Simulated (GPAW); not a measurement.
# Cost against accuracy in the optics of AlN, part 2 of 2

Aim: to see which settings the spectrum of AlN depends on, and what each costs.

GPAW 26.7.0; DFT, PBE, plane-wave PAW (GPAW data sets), scalar-relativistic, RPA, optical limit.

So far, electronic dielectric constant ε∞, mean over x, y and z (by symmetry where fewer were run): step 3 (dielectric function, RPA) 4.36.

## (7) Scissors of 1 eV

A scissors shift moves all empty bands up rigidly, as a cheap stand-in for the quasiparticle correction.

The input, df.py:

```python
from gpaw.response.df import DielectricFunction

df = DielectricFunction('full.gpw', frequencies={'type': 'nonlinear', 'domega0': 0.03, 'omega2': 8},
                        ecut=70,
                        eta=0.12,
                        nbands=19,
                        eshift=1,
                        txt='df.txt')
for direction in ['x']:
    df.get_dielectric_function(xc='RPA', direction=direction, filename=f'df_{direction}.csv')
```

The run is started by

```sh
$ OMP_NUM_THREADS=1 python df.py
```

What it wrote:

```text
Using integrator: PointIntegrator
NonLinearFrequencyDescriptor(from 0.000 to 60.499 eV, 489 points)
Nonperiodic BCs:  [False False False]
Using integrator: PointIntegrator
NonLinearFrequencyDescriptor(from 0.000 to 60.499 eV, 489 points)
Nonperiodic BCs:  [False False False]

Calculating chi0 body with:
    Ground state adapter containing:
    Number of spins: 1
    Number of kpoints: 4096
    Number of irreducible kpoints: 145
    Number of completely occupied states: 4
    Number of partially occupied states: 4

    Linear response parametrization:
    q_c: [0.0, 0.0, 0.0]
[...]
Calculating chi0 optical extensions with:
    Ground state adapter containing:
    Number of spins: 1
    Number of kpoints: 4096
    Number of irreducible kpoints: 145
    Number of completely occupied states: 4
    Number of partially occupied states: 4

    Linear response parametrization:
    Number of frequency points: 489
    Planewave cutoff: 70.0
    Number of bands: 19
    Number of planewaves: 27
    Broadening (eta): 0.12
Integrating chi0 head and wings.

Symmetries of q_c:
    Direct symmetries (Uq -> q): 24
    Indirect symmetries (TUq -> q): 24
In total 48 allowed symmetries.

145 groups of equivalent kpoints. 96.4599609375% reduction.

Integral kind: spectral function wings
```

It took 5.7 s on 1 thread of Arm Neoverse V1, shared host; peak memory 0.24 GiB.

Read-outs, printed or worked out from the files:

* electronic dielectric constant ε∞, mean over x, y and z (by symmetry where fewer were run): 4.026
* main peak of Im epsilon, first axis: 9.035 eV

The runs together. The Im ε by photon energy; read off at these points:

```csv
photon energy (eV),base run,scissors of 1 eV
0.00,0,0
0.50,0.00612,0.00414
1.00,0.0127,0.00847
1.50,0.0201,0.0132
2.00,0.0292,0.0187
2.50,0.0413,0.0253
3.00,0.0591,0.0337
3.50,0.0906,0.0452
4.00,0.200,0.0626
4.50,0.804,0.0937
5.00,1.24,0.204
5.50,2.25,0.804
6.00,3.61,1.25
6.50,4.06,2.26
6.93,6.72,3.32
7.00,6.56,3.61
7.50,6.97,4.07
8.00,7.28,6.58
8.50,4.42,7.00
9.00,2.46,7.30
9.50,4.16,4.41
10.00,4.51,2.48
10.50,4.12,4.13
11.00,4.27,4.51
11.18,4.62,3.70
11.50,4.23,4.14
12.00,3.69,4.29
12.50,4.27,4.26
13.00,4.92,3.67
13.50,3.38,4.26
```

ε∞ goes from 4.36 to 4.03 and the main peak goes from 8.04 to 9.04 eV, at about the same cost with the bands' step included (this step alone took 5.7 s, against 5.8 s).

## (8) Scissors of 1.5 eV

Changes to df.py since step 7:

```diff
@@ -6,3 +6,3 @@
                         nbands=19,
-                        eshift=1,
+                        eshift=1.5,
                         txt='df.txt')
```

The run is started by

```sh
$ OMP_NUM_THREADS=1 python df.py
```

What it wrote:

```text
Using integrator: PointIntegrator
NonLinearFrequencyDescriptor(from 0.000 to 60.499 eV, 489 points)
Nonperiodic BCs:  [False False False]
Using integrator: PointIntegrator
NonLinearFrequencyDescriptor(from 0.000 to 60.499 eV, 489 points)
Nonperiodic BCs:  [False False False]

Calculating chi0 body with:
    Ground state adapter containing:
    Number of spins: 1
    Number of kpoints: 4096
    Number of irreducible kpoints: 145
    Number of completely occupied states: 4
    Number of partially occupied states: 4

    Linear response parametrization:
    q_c: [0.0, 0.0, 0.0]
[...]
Calculating chi0 optical extensions with:
    Ground state adapter containing:
    Number of spins: 1
    Number of kpoints: 4096
    Number of irreducible kpoints: 145
    Number of completely occupied states: 4
    Number of partially occupied states: 4

    Linear response parametrization:
    Number of frequency points: 489
    Planewave cutoff: 70.0
    Number of bands: 19
    Number of planewaves: 27
    Broadening (eta): 0.12
Integrating chi0 head and wings.

Symmetries of q_c:
    Direct symmetries (Uq -> q): 24
    Indirect symmetries (TUq -> q): 24
In total 48 allowed symmetries.

145 groups of equivalent kpoints. 96.4599609375% reduction.

Integral kind: spectral function wings
```

Elapsed: 5.8 s, on 1 thread; peak memory 0.24 GiB.

Read-outs, printed or worked out from the files:

```
electronic dielectric constant ε∞, mean over x, y and z (by symmetry where fewer were run) : 3.885
main peak of Im epsilon, first axis                                                        : 9.538 eV
```

The runs together. The Im ε by photon energy; read off at these points:

| photon energy (eV) | base run | scissors of 1.5 eV |
| --- | --- | --- |
| 0.000 | 0 | 0 |
| 0.250 | 0.00304 | 0.00173 |
| 0.500 | 0.00612 | 0.00348 |
| 0.750 | 0.00931 | 0.00526 |
| 1.000 | 0.0127 | 0.00710 |
| 1.250 | 0.0162 | 0.00901 |
| 1.500 | 0.0201 | 0.0110 |
| 1.750 | 0.0244 | 0.0132 |
| 2.000 | 0.0292 | 0.0154 |
| 2.250 | 0.0348 | 0.0179 |
| 2.500 | 0.0413 | 0.0206 |
| 2.750 | 0.0492 | 0.0236 |
| 3.000 | 0.0591 | 0.0270 |
| 3.250 | 0.0721 | 0.0308 |
| 3.500 | 0.0906 | 0.0352 |
| 3.750 | 0.121 | 0.0404 |
| 4.000 | 0.200 | 0.0466 |
| 4.250 | 0.358 | 0.0542 |
| 4.500 | 0.804 | 0.0638 |
| 4.750 | 0.873 | 0.0766 |
| 5.000 | 1.24 | 0.0949 |
| 5.250 | 2.22 | 0.125 |
| 5.500 | 2.25 | 0.205 |
| 5.750 | 3.39 | 0.364 |
| 6.000 | 3.61 | 0.804 |
| 6.250 | 4.32 | 0.881 |
| 6.500 | 4.06 | 1.25 |
| 6.750 | 5.50 | 2.21 |
| 6.930 | 6.72 | 1.88 |
| 7.000 | 6.56 | 2.27 |
| 7.250 | 6.01 | 3.39 |
| 7.500 | 6.97 | 3.62 |
| 7.750 | 7.14 | 4.32 |
| 8.000 | 7.28 | 4.12 |
| 8.250 | 5.52 | 5.53 |
| 8.500 | 4.42 | 6.60 |
| 8.750 | 2.87 | 6.04 |
| 9.000 | 2.46 | 7.00 |
| 9.250 | 3.11 | 7.16 |
| 9.500 | 4.16 | 7.28 |
| 9.549 | 4.25 | 7.40 |
| 9.750 | 3.97 | 5.52 |
| 9.957 | 4.59 | 4.70 |
| 10.000 | 4.51 | 4.42 |
| 10.250 | 3.51 | 2.89 |
| 10.500 | 4.12 | 2.48 |
| 10.750 | 3.70 | 3.12 |
| 11.000 | 4.27 | 4.14 |
| 11.177 | 4.62 | 4.05 |
| 11.250 | 4.61 | 4.01 |
| 11.500 | 4.23 | 4.54 |
| 11.750 | 4.17 | 3.57 |
| 12.000 | 3.69 | 4.13 |
| 12.250 | 4.39 | 3.71 |
| 12.500 | 4.27 | 4.28 |
| 12.750 | 4.45 | 4.62 |
| 13.000 | 4.92 | 4.26 |
| 13.250 | 4.15 | 4.19 |
| 13.500 | 3.38 | 3.69 |
| 13.750 | 3.38 | 4.39 |

ε∞ goes from 4.36 to 3.88 and the main peak goes from 8.04 to 9.54 eV, at about the same cost with the bands' step included (this step alone took 5.8 s, against 5.8 s).

## (9) Cost and result

Times include the step that made the bands; memory is that of the last step alone.

Times are for 1 thread of Arm Neoverse V1, shared host. The runs compared:

```csv
no.,run,"electronic dielectric constant ε∞, mean over x, y and z (by symmetry where fewer were run)","main peak of Im epsilon, first axis (eV)",time,memory (GiB)
1,"dielectric function, RPA",4.362,8.037,43 s,0.23
2,scissors of 0.25 eV,4.270,8.286,43 s,0.24
3,scissors of 0.5 eV,4.184,8.535,43 s,0.24
4,scissors of 0.75 eV,4.103,8.785,43 s,0.24
5,scissors of 1 eV,4.026,9.035,43 s,0.24
6,scissors of 1.5 eV,3.885,9.538,43 s,0.24
```

## (10) Summary of results

| Item | Value |
| --- | --- |
| electronic dielectric constant ε∞, mean over x, y and z (by symmetry where fewer were run) (RPA) | 4.36 |
| main peak of Im epsilon, first axis | 8.04 eV |

In words: ε∞ moves most in “scissors of 1.5 eV” (-11 %), “scissors of 1 eV” (-8 %) and “scissors of 0.75 eV” (-6 %). On the mesh the gap is 3.29 eV and the least direct gap 4.15 eV, so on this mesh the band edges lie at different points. Across the runs of step 9 the electronic dielectric constant ε∞, mean over x, y and z (by symmetry where fewer were run) runs from 3.88 (scissors of 1.5 eV) to 4.36 (dielectric function, RPA). Excitons and phonon-assisted transitions are missing; PBE gaps are as a rule too small, which pulls the onset down and ε∞ up. The sum runs over mesh points, so small or evenly spaced maxima can still be ripples of the mesh.

[Machine, clock and banner lines and Python warnings are left out of the logs.]

[Logs are printed without paths, hosts, clocks, repeated set-up lines and the standing remarks that a program may print on its own settings, such as how far it seeks lower states.]

[Hosts, paths, dates, database ids (printed as entryN), source tags and the programs' standing remarks are cut or masked in the printed files.]
